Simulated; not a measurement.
# Magnetic state of GdSi2Ir2 from several starts

Wanted: the moments of GdSi2Ir2 and the energy of each order that was tried.

Main program and level: unnamed code; PBEsol with U = 6 eV on Gd f; plane-wave spin-polarised DFT, collinear, default PAW files, self-consistent single point.

## (1) The starting structure

Symmetry: I4/mmm, No. 139, tetragonal system. Conventional cell: a = 4.095 Å, b = 4.095 Å, c = 10.073 Å, α = 90.00°, β = 90.00°, γ = 90.00°. Gd has 10 Si at 3.15 to 3.81 Å and 8 Ir at 3.25 Å nearest. Nearest to Si lie 4 Ir at 2.42 Å and 1 Si at 2.46 Å and 5 Gd at 3.15 to 3.81 Å. Nearest to Ir lie 4 Si at 2.42 Å and 4 Ir at 2.90 Å and 4 Gd at 3.25 Å. Farther neighbours are not listed.

## (2) Order 1, typed as ferro +

The first start has every moment pointing the same way.

The input, input.yaml:

```yaml
crystal:
  lattice:
    - [-2.047391, 2.047391, 5.036459]
    - [2.047391, -2.047391, 5.036459]
    - [2.047391, 2.047391, -5.036459]
  atoms:
    - { symbol: Gd, position: [0.0, 0.0, 0.0], spin: 7.0 }
    - { symbol: Si, position: [0.622078, 0.622078, 0.0] }
    - { symbol: Si, position: [0.377922, 0.377922, 0.0] }
    - { symbol: Ir, position: [0.25, 0.75, 0.5] }
    - { symbol: Ir, position: [0.75, 0.25, 0.5] }
magnetization:
  spin_polarized: true
kpoints:
  mp_grid: { grid: [12, 12, 12] }
hamiltonian:
  xc: pbesol
  hubbard: { sites: [{ species: Gd, l: f, u_eff: 6.0 }] }
scf:
  occupations: { method: fermi_dirac, width: 0.1 }
checkpoint:
  write: ground.run
  compress: false
  write_wavefunctions: false
  write_every: 100000
```

On the command line:

```sh
$ dft run input.yaml --threads 8 --pin off --max-ram 15360MiB --backend cpu --events-out ev --progress --plain --runs-dir out
```

Numbers of over 12 decimals in the logs are rounded to 6 here.

The log of the run:

```text
basis.fft_grid_basis auto: the FFT boxes are laid along the combinations [[1, 0, 1], [0, 1, 1], [0, 0, 1]] of the cell's own vectors, 4.095, 4.095 and 5.809 Å long. The dense box has 30×30×40 points. Along the cell's own vectors, as sized, it would have 40×40×40, 1.78 times as many. Of the 16 symmetry operations that the crystal satisfies within crystal.symmetry.tolerance (time reversal apart; of a slab, those that k [...]
Gd: projections on atomic orbitals take those of the free atom [Kr 4d10] 4f7 5s2 5p6 5d1 6s2, of charge +0.00 (hamiltonian.pseudopotentials.projection_atoms); the dataset's partial waves leave at most 2.5e-4 of an orbital's norm unspanned inside its sphere
Si: projections on atomic orbitals take those of the free atom [Ne] 3s2 3p2, of charge +0.00 (hamiltonian.pseudopotentials.projection_atoms); the dataset's partial waves leave at most 6.1e-8 of an orbital's norm unspanned inside its sphere
Ir: projections on atomic orbitals take those of the free atom [Kr 4d10 4f14] 5s2 5p6 5d7 6s2, of charge +0.00 (hamiltonian.pseudopotentials.projection_atoms); the dataset's partial waves leave at most 8.4e-5 of an orbital's norm unspanned inside its sphere
Engine: dft, aarch64-unknown-linux-gnu
Pseudopotentials: kind: paw
Pseudopotential: Gd, paw, valence charge 18, recommended cutoff 420 eV (normal), Gd.paw
Pseudopotential: Si, paw, valence charge 4, recommended cutoff 420 eV (normal), Si.paw
Pseudopotential: Ir, paw, valence charge 17, recommended cutoff 420 eV (normal), Ir.paw
Functional definition: PBEsol
  exchange = pbesol_x
  correlation = pbesol_c
Crystal: 5 atoms, lattice volume = 84.448 Å³
Basis set: ecut = 420 eV, 1677 PW (Γ), FFT grids on a1+a3, a2+a3, a3
Bands: 41, of which v1, the nominal top of the filled ones, is band 30 counted from 1 (29 counted from 0)
Symmetry: 16 space group operations
Space group: I4/mmm (ITA 139), of the structure as read, at distance tolerance 4.4e-5 Å
Magnetic group: BNS 139.531 (UNI 1191), of the structure as read, at distance tolerance 4.4e-5 Å
k-points: 163 of 1728
Non-local potential: Gd, projectors of the file, l = 0: 3, l = 1: 2, l = 2: 2, l = 3: 3
Non-local potential: Si, projectors of the file, l = 0: 2, l = 1: 2, l = 2: 2
Non-local potential: Ir, projectors of the file, l = 0: 3, l = 1: 2, l = 2: 2, l = 3: 1
PAW form: soft (Blöchl's): semilocal exchange-correlation on the pseudo side does not see the compensation charge
PAW frozen core: Gd, regenerated for the run's functional, and the local potential with it (the file was generated under x = pbe(κ = 0.804, μ = 0.219515), c = pbe(β = 0.066725))
PAW frozen core: Si, regenerated for the run's functional, and the local potential with it (the file was generated under x = pbe(κ = 0.804, μ = 0.219515), c = pbe(β = 0.066725))
PAW frozen core: Ir, regenerated for the run's functional, and the local potential with it (the file was generated under x = pbe(κ = 0.804, μ = 0.219515), c = pbe(β = 0.066725))
PAW one-centre angular grid: Gd, 590 points (default); XC on 64 Gauss nodes
PAW one-centre angular grid: Si, 110 points (default); XC on 64 Gauss nodes
PAW one-centre angular grid: Ir, 590 points (default); XC on 64 Gauss nodes
Initial density: superposition of atomic densities (chi_scale 0.1, normalization cell, long waves kept (reshape's long-wave potential 0.00 eV rms))
Starting moments: Σ|m| = 7 μB on 1 of 5 sites
Initial wavefunctions: pseudopotential atomic-orbital guess
Functional: x = pbesol(κ = 0.804, μ = 0.123457), c = pbesol(β = 0.046)
SCF iter   1: F=—  HF=-34074.943110 eV  |F-HF|=—  |Δ(HF+E_count)|=         —  Δρ=4.31e-2 (↑4.02e-2 ↓4.31e-2)  dr2=6.82e0  dr2_m=2.51e-1  M=7.050 μB ∫|m|=7.116 μB  β_m=0.30  ethr=3.10e-3  ⟨swp⟩=6.1  Hψ=50853  notcnv=0
Mixer restart at iter 1: flushing history
preconditioner: auto → Kerker (q_TF=auto, 2.577 Å⁻¹)  [metal: Δε(μ)=0.012 eV  Ē_g=9.959 eV  σ=0.100 eV  W_gap=0.03  n_scr=32 (ndim 8)  ℏωp=26.2 eV  f_vac=0.000  D(μ)=2.31/eV (n_scr^D=14)]
spin=Collinear: Kerker preconditioning applied to the charge; magnetization (m = ρ↑ − ρ↓) channel mixes plain (no charge-response kernel on spin).
SCF iter   2: F=—  HF=-34074.051745 eV  |F-HF|=—  |Δ(HF+E_count)|=   8.91e-1  Δρ=2.92e-2 (↑2.25e-2 ↓2.92e-2)  dr2=1.57e0  dr2_m=1.82e-1  M=7.088 μB ∫|m|=7.150 μB  β_m=0.49  ethr=3.10e-3  ⟨swp⟩=2.3  Hψ=22506  notcnv=0  defer=161
SCF iter   3: F=—  HF=-34074.251368 eV  |F-HF|=—  |Δ(HF+E_count)|=   2.00e-1  Δρ=1.26e-2 (↑7.41e-3 ↓1.26e-2)  dr2=1.03e-1  dr2_m=4.88e-2  M=7.143 μB ∫|m|=7.212 μB  β_m=0.75  ethr=2.62e-3  ⟨swp⟩=2.4  Hψ=22043  notcnv=0  defer=165
SCF iter   4: F=—  HF=-34074.416094 eV  |F-HF|=—  |Δ(HF+E_count)|=   1.65e-1  Δρ=4.89e-3 (↑4.89e-3 ↓1.37e-3)  dr2=3.19e-2  dr2_m=3.22e-3  M=7.152 μB ∫|m|=7.231 μB  β_m=0.61  ethr=1.72e-4  ⟨swp⟩=2.5  Hψ=27390  notcnv=0  defer=229
SCF iter   5: F=—  HF=-34074.391176 eV  |F-HF|=—  |Δ(HF+E_count)|=   2.49e-2  Δρ=1.01e-3 (↑1.01e-3 ↓7.71e-4)  dr2=3.96e-3  dr2_m=3.64e-5  M=7.157 μB ∫|m|=7.236 μB  β_m=0.80  ethr=5.32e-5  ⟨swp⟩=2.5  Hψ=24521  notcnv=0  defer=227
SCF iter   6: F=—  HF=-34074.389963 eV  |F-HF|=—  |Δ(HF+E_count)|=   1.21e-3  Δρ=2.45e-4 (↑1.90e-4 ↓2.45e-4)  dr2=2.12e-4  dr2_m=2.92e-6  M=7.159 μB ∫|m|=7.239 μB  β_m=0.90  ethr=6.60e-6  ⟨swp⟩=2.0  Hψ=23255  notcnv=0  defer=226
SCF iter   7: F=—  HF=-34074.390028 eV  |F-HF|=—  |Δ(HF+E_count)|=   6.45e-5  Δρ=8.52e-5 (↑8.31e-5 ↓8.52e-5)  dr2=5.85e-5  dr2_m=6.08e-8  M=7.160 μB ∫|m|=7.239 μB  β_m=0.95  ethr=3.53e-7  ⟨swp⟩=2.1  Hψ=19217  notcnv=0  defer=226
SCF iter   8: F=—  HF=-34074.390011 eV  |F-HF|=—  |Δ(HF+E_count)|=   1.71e-5  Δρ=2.81e-5 (↑1.98e-5 ↓2.81e-5)  dr2=6.36e-6  dr2_m=6.23e-8  M=7.160 μB ∫|m|=7.239 μB  β_m=0.98  ethr=9.75e-8  ⟨swp⟩=2.3  Hψ=19124  notcnv=0  defer=226
SCF iter   9: F=—  HF=-34074.390009 eV  |F-HF|=—  |Δ(HF+E_count)|=   1.32e-6  Δρ=7.11e-6 (↑7.11e-6 ↓7.03e-6)  dr2=3.31e-7  dr2_m=6.20e-10  M=7.160 μB ∫|m|=7.239 μB  β_m=0.99  ethr=1.06e-8  ⟨swp⟩=2.0  Hψ=20461  notcnv=0  defer=226
SCF iter  10: F=-34074.390009 eV  HF=-34074.390009 eV  |F-HF|=7.70e-9  |Δ(HF+E_count)|=   1.07e-7  Δρ=1.68e-6 (↑1.68e-6 ↓1.55e-6)  dr2=1.49e-8  dr2_m=6.52e-11  M=7.160 μB ∫|m|=7.239 μB  ethr=1.67e-10  ⟨swp⟩=1.9  Hψ=36853  notcnv=0
SCF 1 converged in 10 iterations: F = -34074.390009 eV  dr2 = 1.49e-8
  greatest PAW one-centre occupation: 1.000 electrons in one spin orbital (limit 2), on the Ir atom at site 4 (counted from 0), in its partial waves of l = 0
SCF converged after 10 iterations
Magnetization: 7.1597 μB (33.5799 up, 26.4201 down)
Absolute magnetization: 7.2402 μB (∫|ρ↑−ρ↓|, with the PAW one-centre terms)
Spin contamination: 0.0483 ħ² per cell (⟨S²⟩ above its minimum at these occupations)
Per-site moments (μB) at R_I (Å): [(7.077887, 1.297621), (-0.00614991, 0.997889), (-0.00614991, 0.997889), (-0.00510745, 0.997889), (-0.00510745, 0.997889)]
Free energy (F): -34074.390009 eV
Harris-Foulkes:  -34074.390009 eV  (|F-HF|=7.70e-9)
Internal energy: -34074.333756 eV  (E = F + TS)
E sigma→0 (E₀):  -34074.361882 eV
Entropy (-TS):   -0.056253 eV (-11.251 meV/atom)
Fermi energy:    16.846445 eV
--- Per-component energies (eV) ---
  E_band       = -347.155822
  E_kinetic    = 1739.595808
  E_local      = -5449.451645  (includes V_loc(G=0)·N_el)
  E_nonlocal   = 489.003339
  E_hartree    = 2212.124774
  E_xc         = -879.066650
  E_vxc        = -952.095942  (∫ρ·V_xc dr)
  E_hubbard    = 0.090362  (on-site DFT+U / exact-exchange correction)
  E_vhub       = -20.885769  (the Hubbard potential's part of the band-sum identity)
  E_paw        = -25520.430707  (= ΣΔE_a)
  E_vpaw       = -577.573936  (= ΣTr[D̂ρ^β])
  E_aug_tail   = 0.000141  (compensation charges beyond the density's cutoff)
  E_ewald      = -6667.454039
  E_core_change = 1.254862  (= ΣΔE_core)
  E_smearing   = -0.056253  (= −TS)
  E_closure    = -0.000000  (closes the sum)
  Σ components = -34074.390009   (vs F -34074.390009, Δ=0.00e0)
Occupation matrices written to <dir>
```

It took 13 s on 8 threads of Arm Neoverse V2, shared host; peak memory 1.3 GiB; 86 s of CPU time.

Reading the cycles: dr2 is the Hartree energy of the density residual (eV), the measure of convergence; HF is the Harris–Foulkes estimate of the energy, which meets the free energy F at convergence.

Site moment by atom:

| atom | site moment (μB) |
| --- | --- |
| Gd1 | 7.08 |
| Si2 | -0.01 |
| Si3 | -0.01 |
| Ir4 | -0.01 |
| Ir5 | -0.01 |

The run ends ferromagnetic, with moments up to 7.08 μB.

## (3) Start 2: antiferro q=(0,0,1/2) +−

Wavevectors q are in fractions of the reciprocal vectors of the first cell as typed.

Now an order with opposed moments, at the same cutoff and smearing.

This order needs a doubled cell of 10 atoms.

input.yaml, the sections that differ from step 2:

```yaml
crystal:
  lattice:
    - [-2.047391, 2.047391, 5.036459]
    - [2.047391, -2.047391, 5.036459]
    - [4.094782, 4.094782, -10.072918]
  atoms:
    - { symbol: Gd, position: [0.0, 0.0, 0.0], spin: 7.0 }
    - { symbol: Gd, position: [0.0, 0.0, 0.5], spin: -7.0 }
    - { symbol: Si, position: [0.622078, 0.622078, 0.0] }
    - { symbol: Si, position: [0.622078, 0.622078, 0.5] }
    - { symbol: Si, position: [0.377922, 0.377922, 0.0] }
    - { symbol: Si, position: [0.377922, 0.377922, 0.5] }
    - { symbol: Ir, position: [0.25, 0.75, 0.25] }
    - { symbol: Ir, position: [0.25, 0.75, 0.75] }
    - { symbol: Ir, position: [0.75, 0.25, 0.25] }
    - { symbol: Ir, position: [0.75, 0.25, 0.75] }
kpoints:
  mp_grid: { grid: [12, 12, 6] }
output:
  write_density: true
  write_potential: true
  elf: true
  volumetric_format: npy
# magnetization, hamiltonian, scf, checkpoint: as in step 2
```

The log of the run:

```text
[...]
Crystal: 10 atoms, lattice volume = 168.895 Å³
Basis set: ecut = 420 eV, 3347 PW (Γ), FFT grids on a1−a2, a2, a1+a2+a3
Bands: 81, of which v1, the nominal top of the filled ones, is band 60 counted from 1 (59 counted from 0)
Symmetry: 8 space group operations
[...]
k-points: 154 of 864
[...]
Starting moments: Σ|m| = 14 μB on 2 of 10 sites
Starting magnetic order: antiferromagnet; a translation exchanges its spin sublattices: spin-degenerate at every k-point
[...]
SCF iter   1: F=—  HF=-68149.908465 eV  |F-HF|=—  |Δ(HF+E_count)|=         —  Δρ=4.18e-2 (↑4.18e-2 ↓4.18e-2)  dr2=1.37e1  dr2_m=5.07e-1  M=0.000 μB ∫|m|=14.354 μB  β_m=0.30  ethr=3.10e-3  ⟨swp⟩=5.9  Hψ=48491  notcnv=0  defer=107
[...]
SCF iter  11: F=-68148.792466 eV  HF=-68148.792466 eV  |F-HF|=2.81e-9  |Δ(HF+E_count)|=   2.01e-9  Δρ=6.09e-7 (↑6.09e-7 ↓6.09e-7)  dr2=2.97e-9  dr2_m=5.06e-11  M=0.000 μB ∫|m|=14.607 μB  ethr=2.76e-11  ⟨swp⟩=9.4  Hψ=48398  notcnv=0
SCF 1 converged in 11 iterations: F = -68148.792466 eV  dr2 = 2.97e-9
[...]
SCF converged after 11 iterations
Magnetization: 0.0000 μB (60.0000 up, 60.0000 down)
Absolute magnetization: 14.6124 μB (∫|ρ↑−ρ↓|, with the PAW one-centre terms)
[...]
Per-site moments (μB) at R_I (Å): [(7.095369, 1.297621), (-7.095369, 1.297621), (-0.000479911, 0.997889), (0.000479911, 0.997889), (-0.000479911, 0.997889), (0.000479911, 0.997889), (-1.380018027517866e-16, 0.997889), (4.1088093160119744e-16, 0.997889), (8.10645226613159e-17, 0.997889), (-2.85561755236601e-16, 0.997889)]
Free energy (F): -68148.792466 eV
[...]
Internal energy: -68148.683784 eV  (E = F + TS)
E sigma→0 (E₀):  -68148.738125 eV
Entropy (-TS):   -0.108682 eV (-10.868 meV/atom)
Fermi energy:    16.845160 eV
[...]
--- Band table (eV; the first three rows and the last of 308) ---
  k-point 0 ↑: bands = [... 56 lower, 15.1926, 15.6931, 15.7220, 15.7571, 16.1494, 17.4599, 17.7949, 17.9698, ... 17 higher]
  k-point 1 ↑: bands = [... 56 lower, 15.4419, 15.5620, 15.5965, 15.6798, 16.1138, 17.5960, 17.7506, 17.9723, ... 17 higher]
  k-point 2 ↑: bands = [... 56 lower, 15.0587, 15.1785, 15.6181, 15.8356, 16.0510, 17.2272, 17.5664, 17.8008, ... 17 higher]
  k-point 153 ↓: bands = [... 56 lower, 14.9809, 17.0719, 17.2266, 17.7927, 17.7938, 17.8224, 18.1666, 18.7225, ... 17 higher]
Occupation matrices written to <dir>
```

Elapsed: 43 s, on 8 threads; peak memory 3.5 GiB.

Site moment by atom:

```csv
atom,site moment (μB)
Gd1,7.10
Gd2,-7.10
Si3,0.00
Si4,0.00
Si5,0.00
Si6,0.00
Ir7,0.00
Ir8,0.00
Ir9,0.00
Ir10,0.00
```

The run ends antiferromagnetic, with moments up to 7.10 μB, 1.24 meV an atom below the first run in free energy.

## (4) Order 3, typed as antiferro q=(1/2,1/2,1/2) +−

A self-consistent run from these starting moments shows which magnetic state they lead to.

This order needs a doubled cell of 10 atoms.

This run holds the same structure in another cell (a 5.809 → 11.619 Å, b 5.809 → 10.073 Å, c 11.619 → 4.095 Å, α 138.7 → 90.0°, β 138.7 → 69.4°, γ 59.8 → 29.9°).

input.yaml, the sections that differ from step 3:

```yaml
crystal:
  lattice:
    - [-4.094782, 4.094782, 10.072918]
    - [0.0, 0.0, 10.072918]
    - [0.0, 4.094782, 0.0]
  atoms:
    - { symbol: Gd, position: [0.0, 0.0, 0.0], spin: 7.0 }
    - { symbol: Gd, position: [0.5, 0.0, 0.0], spin: -7.0 }
    - { symbol: Si, position: [0.0, 0.622078, 0.0] }
    - { symbol: Si, position: [0.5, 0.622078, 0.0] }
    - { symbol: Si, position: [0.0, 0.377922, 0.0] }
    - { symbol: Si, position: [0.5, 0.377922, 0.0] }
    - { symbol: Ir, position: [0.5, 0.75, 0.5] }
    - { symbol: Ir, position: [0.0, 0.75, 0.5] }
    - { symbol: Ir, position: [0.0, 0.25, 0.5] }
    - { symbol: Ir, position: [0.5, 0.25, 0.5] }
kpoints:
  mp_grid: { grid: [6, 12, 12] }
# magnetization, hamiltonian, scf, checkpoint: as in step 3
# output: removed
```

The log of the run:

```text
[...]
Crystal: 10 atoms, lattice volume = 168.895 Å³
Basis set: ecut = 420 eV, 3297 PW (Γ), FFT grids on a1−a2−a3, a2, a3
Bands: 81, of which v1, the nominal top of the filled ones, is band 60 counted from 1 (59 counted from 0)
[... 1 set-up line left out ...]
[...]
k-points: 100 of 864
[...]
Starting moments: Σ|m| = 14 μB on 2 of 10 sites
[...]
Free energy (F): -68148.797840 eV
[...]
Internal energy: -68148.689986 eV  (E = F + TS)
E sigma→0 (E₀):  -68148.743913 eV
Entropy (-TS):   -0.107853 eV (-10.785 meV/atom)
Fermi energy:    16.841560 eV
[...]
Occupation matrices written to <dir>
[key lines of the parts left out:]
SCF converged after 11 iterations
Magnetization: 0.0000 μB (60.0000 up, 60.0000 down)
```

Wall time 26 s (8 threads); peak memory 2.6 GiB.

Site moment by atom:

| atom | site moment (μB) |
| --- | --- |
| Gd1 | 7.10 |
| Gd2 | -7.10 |
| Si3 | 0.00 |
| Si4 | 0.00 |
| Si5 | 0.00 |
| Si6 | 0.00 |
| Ir7 | 0.00 |
| Ir8 | 0.00 |
| Ir9 | 0.00 |
| Ir10 | 0.00 |

The run ends antiferromagnetic, with moments up to 7.10 μB, 1.78 meV an atom below the first run in free energy.

## (5) Order 4, typed as antiferro q=(0,1/2,0) +−

A self-consistent run from these starting moments shows which magnetic state they lead to.

This order needs a doubled cell of 10 atoms.

This run holds the same structure in another cell (a 11.619 → 5.809 Å, b 10.073 → 11.619 Å, c 4.095 → 5.809 Å, α 90.0 → 138.7°, β 69.4 → 138.7°, γ 29.9 → 59.8°).

input.yaml, the sections that differ from step 4:

```yaml
crystal:
  lattice:
    - [-2.047391, 2.047391, 5.036459]
    - [4.094782, -4.094782, 10.072918]
    - [2.047391, 2.047391, -5.036459]
  atoms:
    - { symbol: Gd, position: [0.0, 0.0, 0.0], spin: 7.0 }
    - { symbol: Gd, position: [0.0, 0.5, 0.0], spin: -7.0 }
    - { symbol: Si, position: [0.622078, 0.311039, 0.0] }
    - { symbol: Si, position: [0.622078, 0.811039, 0.0] }
    - { symbol: Si, position: [0.377922, 0.188961, 0.0] }
    - { symbol: Si, position: [0.377922, 0.688961, 0.0] }
    - { symbol: Ir, position: [0.25, 0.375, 0.5] }
    - { symbol: Ir, position: [0.25, 0.875, 0.5] }
    - { symbol: Ir, position: [0.75, 0.125, 0.5] }
    - { symbol: Ir, position: [0.75, 0.625, 0.5] }
kpoints:
  mp_grid: { grid: [12, 6, 12] }
# magnetization, hamiltonian, scf, checkpoint: as in step 4
```

The log of the run:

```text
[...]
Crystal: 10 atoms, lattice volume = 168.895 Å³
Basis set: ecut = 420 eV, 3335 PW (Γ), FFT grids on a1+a3, a2+2a3, a3
Bands: 81, of which v1, the nominal top of the filled ones, is band 60 counted from 1 (59 counted from 0)
Symmetry: 4 space group operations
[...]
k-points: 242 of 864
[...]
Starting moments: Σ|m| = 14 μB on 2 of 10 sites
[...]
Free energy (F): -68148.781689 eV
[...]
Internal energy: -68148.664513 eV  (E = F + TS)
E sigma→0 (E₀):  -68148.723101 eV
Entropy (-TS):   -0.117176 eV (-11.718 meV/atom)
Fermi energy:    16.843395 eV
[...]
Occupation matrices written to <dir>
[key lines of the parts left out:]
SCF converged after 11 iterations
Magnetization: 0.0000 μB (60.0000 up, 60.0000 down)
```

Run time: 60 s. Hardware: 8 threads; peak memory 5 GiB.

The run ends antiferromagnetic, with moments up to 7.08 μB, 0.167 meV an atom below the first run in free energy.

## (6) Energies of the orders

Lowest of the starts tried; no proof of the ground state. Ranking, by row:

| typed order | final state | order kept | energy over the lowest (meV an atom) | energy (meV a magnetic atom) | largest moment (μB) | net moment (μB a cell) | atoms |
| --- | --- | --- | --- | --- | --- | --- | --- |
| antiferro q=(1/2,1/2,1/2) +- | antiferromagnetic | yes | 0 | 0 | 7.099 | 0 | 10 |
| antiferro q=(0,0,1/2) +- | antiferromagnetic | yes | 0.537 | 2.687 | 7.095 | 0 | 10 |
| antiferro q=(0,1/2,0) +- | antiferromagnetic | yes | 1.615 | 8.075 | 7.076 | 0 | 10 |
| ferro + | ferromagnetic | yes | 1.782 | 8.911 | 7.078 | 7.16 | 5 |

## (7) Results

| Property | Result |
| --- | --- |
| lowest state found | antiferromagnetic (typed antiferro q=(1/2,1/2,1/2) +−) |
| largest site moment in that state | 7.10 μB |
| net moment a cell in that state | 0 μB |
| next state | antiferromagnetic, 2.69 meV a magnetic atom higher |

In words: Of the runs that finished, the antiferromagnetic state from the start «antiferro q=(1/2,1/2,1/2) +−» lies lowest, with moments up to 7.10 μB, 2.7 meV a magnetic atom below the next, another antiferromagnetic state. The moments on Gd change by no more than 1 % between the orders, so they keep their size.

**Limits.** Only free energies at a smearing of 0.1 eV are compared; with states at the Fermi level the differences shift at zero width. Only the starts of this study were tried; further patterns, canted and longer-period orders are not in the ranking. The cell is a computed entry of a database, at its computed volume; whether it is the phase that this substance takes at low temperature was not checked, so the results belong to this structure alone. The 4f shell is half filled, so it carries no orbital moment to first order.

[Logs and program files are shortened in this print: banners, set-up blocks, solver, clock and traceback lines can be left out without a mark of their own.]

[Logs are printed without paths, hosts, clocks, repeated set-up lines and the standing remarks that a program may print on its own settings, such as how far it seeks lower states.]

[Hosts, paths, dates, database ids (printed as entryN), source tags and the programs' standing remarks are cut or masked in the printed files.]

[Where a cell is said to come from a database of computed structures, the database is the Materials Project.]
